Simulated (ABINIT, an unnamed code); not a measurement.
# TlCl (Pm-3m): G0W0 with ABINIT, start to end, part 3 of 3

Wanted: ground state, empty states, screening and self-energy for TlCl (Pm-3m).

ABINIT 10.8.3; PBE and many-body steps on it, plane waves. Known limits of the many-body steps: not at the basis limit; no spin-orbit coupling; coarse k mesh.

So far. Step 4 (Empty states on the mesh, 4×4×4 mesh, 190 bands): On this mesh the gap is 2.082 eV. Step 5 (Screening, 4×4×4 mesh, 182 bands, screening to 217.7 eV): Local fields lower ε∞ by 15 %. On a Γ-centred mesh this coarse the value itself is usually too large, while a short band sum pulls it down.

The database entry behind the starting cell differs from later determinations by our own check (0.1 to 0.3 % short, probably kX units), so it need not match the best structure at ambient conditions.

### 6. Self-energy, 4×4×4 mesh, 182 bands, screening to 217.7 eV

The self-energy is evaluated for the states that the input lists, and the levels follow from it, in one-shot runs by the linearised quasiparticle equation.

This step: G0W0 on PBE, plane waves, norm-conserving pseudopotentials.

The input, run.abi:

```
acell 3*1.0 Angstrom
rprim 
  3.834000000000 0.000000000000 0.000000000000
  0.000000000000 3.834000000000 0.000000000000
  0.000000000000 0.000000000000 3.834000000000
ntypat 2
znucl 81 17
natom 2
typat 1 2
xred 
  0.000000000000 0.000000000000 0.000000000000
  0.500000000000 0.500000000000 0.500000000000
pp_dirpath "pseudos"
pseudos "Tl.upf, Cl.upf"
ecut 34
ngkpt 4 4 4
nshiftk 1
shiftk 0 0 0
kptopt 1
chksymbreak 0
istwfk *1
occopt 1
irdwfk 1
optdriver 4
nband 182
gwcalctyp 0
ecutsigx 34
symsigma 1
nkptgw 2
kptgw 
  0.5000000000 0.0000000000 0.0000000000
  0.0000000000 0.0000000000 0.0000000000
bdgw 
  12 17
  12 16
ecuteps 8
irdscr 1
ppmodel 1
indata_prefix "in"
outdata_prefix "out"
tmpdata_prefix "tmp"
```

Started as:

```sh
OMP_NUM_THREADS=1 mpirun -n 4 abinit run.abi > log
```

Numbers of over 12 decimals in the logs are rounded to 6 here.

The program printed:

```text
.Version 10.8.3 of ABINIT. v10.8.2 released Aug 2026.

 Symmetries : space group Pm -3 m (#221); Bravais cP (primitive cubic)
[... echo of the input left out ...]
== DATASET  1 ==================================================================
-   mpi_nproc: 4, omp_nthreads: 1 (-1 if OMP is not activated)

--- !DatasetInfo
iteration_state: {dtset: 1, }
dimensions: {natom: 2, nkpt: 10, mband: 182, nsppol: 1, nspinor: 1, nspden: 1, mpw: 3695, }
cutoff_energies: {ecut:  34.0, pawecutdg:  -1.0, }
electrons: {nelect:   2.80000000E+01, charge:   0.00000000E+00, occopt:   1.00000000E+00, tsmear:   1.00000000E-02, }

 SIGMA: Calculation of the GW corrections

 Based on a program developped by R.W. Godby, V. Olevano, G. Onida, and L. Reining.
 Incorporated in ABINIT by V. Olevano, G.-M. Rignanese, and M. Torrent.
.Using double precision arithmetic ; gwpc =  8

[... cell and pseudopotentials left out ...]
--------------------------------------------------------------------------------

 ==== K-mesh for the wavefunctions ====
 Number of points in the irreducible wedge :    10
[... list of points left out ...]
 Together with 48 symmetry operations and time-reversal symmetry
 yields    64 points in the full Brillouin Zone.

 ==== Q-mesh for screening function ====
 Number of points in the irreducible wedge :    10
[... list of points left out ...]
 Together with 48 symmetry operations and time-reversal symmetry
 yields    64 points in the full Brillouin Zone.

 vcoul_init : cutoff-mode = AUXILIARY_FUNCTION
 q-points for optical limit:   1
     1)      0.000010    0.000020    0.000030
 setmesh: FFT mesh size selected  =    40x   40x   40
          total number of points  =        64000

 Number of electrons calculated from density =   28.0000; Expected =   28.0000
 average of density, n =  0.073622
 r_s =    1.4801
 omega_plasma =   26.1733 [eV]

 === KS Band Gaps ===
  >>>> For spin  1
   Minimum direct gap =   2.0816 [eV], located at k-point      :   0.5000  0.0000  0.0000
   Fundamental gap    =   2.0816 [eV], Top of valence bands at :   0.5000  0.0000  0.0000
                                       Bottom of conduction at :   0.5000  0.0000  0.0000
 SIGMA fundamental parameters:
 PLASMON POLE MODEL  1
 number of plane-waves for SigmaX                 3695
 number of plane-waves for SigmaC and W            437
 number of plane-waves for wavefunctions          3695
 number of bands                                   182
 number of independent spin polarizations            1
 number of spinorial components                      1
 number of k-points in IBZ                          10
 number of q-points in IBZ                          10
 number of symmetry operations                      48
 number of k-points in BZ                           64
 number of q-points in BZ                           64
 number of frequencies for dSigma/dE                 9
 frequency step for dSigma/dE [eV]                0.25
 number of omega for Sigma on real axis              0
 max omega for Sigma on real axis  [eV]           0.00
 zcut for avoiding poles [eV]                     0.10

 EPSILON^-1 parameters (SCR file):
 dimension of the eps^-1 matrix on file            437
 dimension of the eps^-1 matrix used               437
 number of plane-waves for wavefunctions          3695
 number of bands                                   182
 number of q-points in IBZ                          10
 number of frequencies                               2
 number of real frequencies                          1
 number of imag frequencies                          1

 matrix elements of self-energy operator (all in [eV])

 Perturbative Calculation

--- !SelfEnergy_ee
iteration_state: {dtset: 1, }
kpoint     : [   0.500,    0.000,    0.000, ]
spin       : 1
KS_gap     :    2.082
QP_gap     :    3.378
Delta_QP_KS:    1.296
data: !SigmaeeData |
     Band     E0 <VxcDFT>   SigX SigC(E0)      Z dSigC/dE  Sig(E)    E-E0       E
       12   3.031 -14.475 -18.756   2.646   0.779  -0.284 -15.749  -1.273   1.758
       13   3.031 -14.475 -18.756   2.646   0.779  -0.284 -15.749  -1.273   1.758
       14   4.127 -14.751 -17.532   1.412   0.796  -0.256 -15.841  -1.089   3.038
       15   6.209  -9.276  -5.793  -3.235   0.832  -0.201  -9.069   0.207   6.416
       16  10.684 -10.266  -5.606  -3.935   0.824  -0.213  -9.668   0.597  11.281
       17  10.684 -10.266  -5.606  -3.935   0.824  -0.213  -9.668   0.597  11.281

--- !SelfEnergy_ee
iteration_state: {dtset: 1, }
kpoint     : [   0.000,    0.000,    0.000, ]
spin       : 1
KS_gap     :    9.325
QP_gap     :   10.889
Delta_QP_KS:    1.563
data: !SigmaeeData |
     Band     E0 <VxcDFT>   SigX SigC(E0)      Z dSigC/dE  Sig(E)    E-E0       E
       12   2.600 -13.758 -18.142   2.708   0.779  -0.284 -15.063  -1.305   1.295
       13   2.600 -13.758 -18.142   2.708   0.779  -0.284 -15.063  -1.305   1.295
       14   2.600 -13.758 -18.142   2.708   0.779  -0.284 -15.063  -1.305   1.295
       15  11.926  -8.940  -4.482  -4.145   0.826  -0.211  -8.682   0.258  12.184
       16  11.926  -8.940  -4.482  -4.145   0.826  -0.211  -8.682   0.258  12.184

== END DATASET(S) ==============================================================
================================================================================

 -outvars: echo values of variables after computation  --------
           etotal      0.0000000000E+00
            nband         182
             nkpt          10
          spgroup         221
 [... the other variables as echoed above ...]

 Calculation completed.
```

Numbers from this step:

```yaml
g0w0_gap_on_the_points_computed: 3.378 eV
starting_gap_on_the_mesh: 2.082 eV
k_of_the_valence_top: 0.5, 0, 0
k_of_the_conduction_bottom: 0.5, 0, 0
z_at_the_valence_top: 0.796
z_at_the_conduction_bottom: 0.832
least_direct_g0w0_gap_on_the_computed_points: 3.378 eV
```

The gap on the mesh goes from 2.08 eV to 3.38 eV, a correction of +1.30 eV.

Limits: finite bands, cutoff and mesh; no spin-orbit coupling; coarse k mesh. v1 is the top filled band, c1 the lowest empty one. The levels before and after the correction (eV, zero at the valence-band top of each column):

|  | conduction bottom | valence top |
| --- | --- | --- |
| Kohn-Sham | 2.08 | 0.00 |
| G0W0 | 3.38 | 0.00 |

```
                     level  energy (eV)
Kohn-Sham  (0.5 0 0) v3-v2       -1.096
Kohn-Sham     (0.5 0 0) v1        0.000
Kohn-Sham     (0.5 0 0) c1        2.082
Kohn-Sham  (0.5 0 0) c2-c3        6.557
     G0W0  (0.5 0 0) v3-v2       -1.280
     G0W0     (0.5 0 0) v1        0.000
     G0W0     (0.5 0 0) c1        3.378
     G0W0  (0.5 0 0) c2-c3        8.243
```

### 8. Summary of results

- PBE gap: 2.08 eV, direct
- G0W0 gap on the mesh: 3.38 eV
- GW settings: 4×4×4 mesh, 182 bands, screening to 217.7 eV, Godby-Needs plasmon pole
- known limits: not at the basis limit; no spin-orbit coupling; coarse k mesh

In words: G0W0 moves the gap on the mesh from 2.08 eV to 3.38 eV (+1.30 eV), with Z of 0.80 and 0.83 at the edges. Local fields lower the RPA ε∞ on this mesh from 6.46 to 5.51; a Γ-centred mesh this coarse tends to raise both, most where the direct gap is narrow, while a short band sum lowers them. Only 2 of the mesh's irreducible points were corrected, so a valley elsewhere could overtake. The dearest step here is «screening». Bands and cutoff are finite, so the gap is not at the basis limit. The miss can reach some tenths of an eV and take either sign; the mesh is an error of its own. In the G0W0 run levels were corrected at 2 k points alone, so a gap called «on the mesh» is the least over those, and an edge elsewhere would be missed. The 4×4×4 mesh is coarse for this cell, which bears on the long-range parts of exchange and screening. Where an edge is built on 6p states of lead, bismuth or thallium, scalar-relativistic gaps usually stand too wide, by a few tenths to over one eV. The many-body steps are scalar-relativistic: spin-orbit coupling is not in them.

[Paths, hosts, dates, memory and timing lines, banners, echoed tables and standing remarks are left out of the program output.]

[Logs are printed without paths, hosts, clocks, repeated set-up lines and the standing remarks that a program may print on its own settings, such as how far it seeks lower states.]

[Runs of the session that timed out or met a known fault of the program may be left out.]

[Hosts, paths, dates, database ids (printed as entryN), source tags and the programs' standing remarks are cut or masked in the printed files.]

[G0W0 gaps are taken among the corrected bands and points alone; a level outside them can change the order at an edge.]

[Where the unnamed code stands beside ABINIT at settings called matched, ABINIT's density can come from a denser mesh and the files from another edition; pairs whose starting gaps differed by over 0.03 eV were left out, so agreement reads better than it is.]
